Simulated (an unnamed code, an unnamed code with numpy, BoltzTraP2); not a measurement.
## MnBr2: Seebeck coefficient, 600 K against p-type doping, fitted and tested on a withheld row

System: MnBr2, 1 Mn and 2 Br in the cell, space group R-3m. Cell as run: a = 6.472, b = 6.472, c = 6.472 Å, angles 33.6, 33.6, 33.6°, 3 atoms. From the study “Band extrema and thermoelectric coefficients of MnBr2”.

Method: DFT LDA, scalar-relativistic, plane waves, PAW (unnamed code). Settings shared by all rows: cutoff 420 eV, Gaussian occupations. At 300 K and 1e18 cm⁻³ the holes give a Lorenz number of 2.31e-8 V²/K², against 1.86e-8 for one parabolic band: non-parabolic or further bands raise it, and so does an edge that the interpolation resolves poorly, so the value is rough. Semilocal functionals usually give gaps that are too small, and light masses that are too light along with them. Spin–orbit coupling is left out, which can shift and split bands of the heavier elements. If the crystal is layered, the relaxed spacing and all that follows from it lack the dispersion forces that bind the layers. With a net moment the two band edges can belong to opposite spins, so this gap need not be an optical one.

Boltzmann transport in rigid bands with a constant relaxation time, without phonon drag. Mean of the diagonal.

Results; the value marked ? is withheld:

```csv
p-type doping (cm⁻³),"Seebeck coefficient, 600 K (μV/K)"
1.000e17,110.1
1.000e18,609.5
3.000e18,675.2
1.000e19,596.8
3.000e19,504.6
1.000e20,?
3.000e20,308.5
1.000e21,208.3
```

Choose a law, fit it, and give the withheld Seebeck coefficient, 600 K (p-type doping = 1.000e20 cm⁻³).

**Law.** For a non-degenerate semiconductor the Seebeck coefficient moves by (k/e) ln 10 = 198 μV/K for each decade of carriers, a straight line in log10 n. Only rows with |S| over 200 μV/K (a picked bound, near the onset of degeneracy) and past any maximum of |S| are used. In symbols, S = c0 + c1 log10 n, with Seebeck coefficient, 600 K in μV/K.

**Fit.** Least squares on 4 rows: the means are 19.9885 for log10 n and 404.55 for the value; the sums about the means are Sxx = 2.50053 and Sxy = -486.642. So c1 = Sxy/Sxx = -194.616 and c0 = 404.55 − c1 × 19.9885 = 4294.62.

```csv
p-type doping (cm⁻³),log10 n,computed,fit,computed − fit
1.000e19,19,596.8,596.92,-0.12
3.000e19,19.477,504.6,504.08,0.52
3.000e20,20.477,308.5,309.47,-0.97
1.000e21,21,208.3,207.68,0.62
```

The slope is -195 μV/K a decade, 98 % of the non-degenerate 198.

**Prediction.** At p-type doping = 1.000e20 cm⁻³, log10 n = 20, so the law predicts 402.30 μV/K. The computed value is 401.7 μV/K, 0.60 below the prediction (0.1 % of it). The row lies between fitted rows, so this is an interpolation. The miss is about equal to the rms residual of the fit, 0.63.

Measured cost of this study's runs, whether or not they are used above (unnamed code, LDA, spin-polarised, MnBr2, 3 atoms, cutoff 420 eV), all on 2 threads of Arm Neoverse V2, shared host:

| run | k-mesh | dense mesh | runs | wall time |
| --- | --- | --- | --- | --- |
| SCF | 6×6×6 | – | 1 | 5.2 s |
| cell relaxation | 9×9×9 | – | 3 | 19 to 67 s each |
| SCF, dense-mesh levels and bands, from a saved state | 9×9×9 | 18×18×18 | 1 | 35 s |
| SCF and states at listed k-points, from a saved state | 9×9×9 | – | 1 | 13 s |

[Launcher and loader lines and one remark on files are left out of these logs.]

[Logs are printed without paths, hosts, clocks, repeated set-up lines and the standing remarks that a program may print on its own settings, such as how far it seeks lower states.]

[Hosts, paths, dates, database ids (printed as entryN), source tags and the programs' standing remarks are cut or masked in the printed files.]
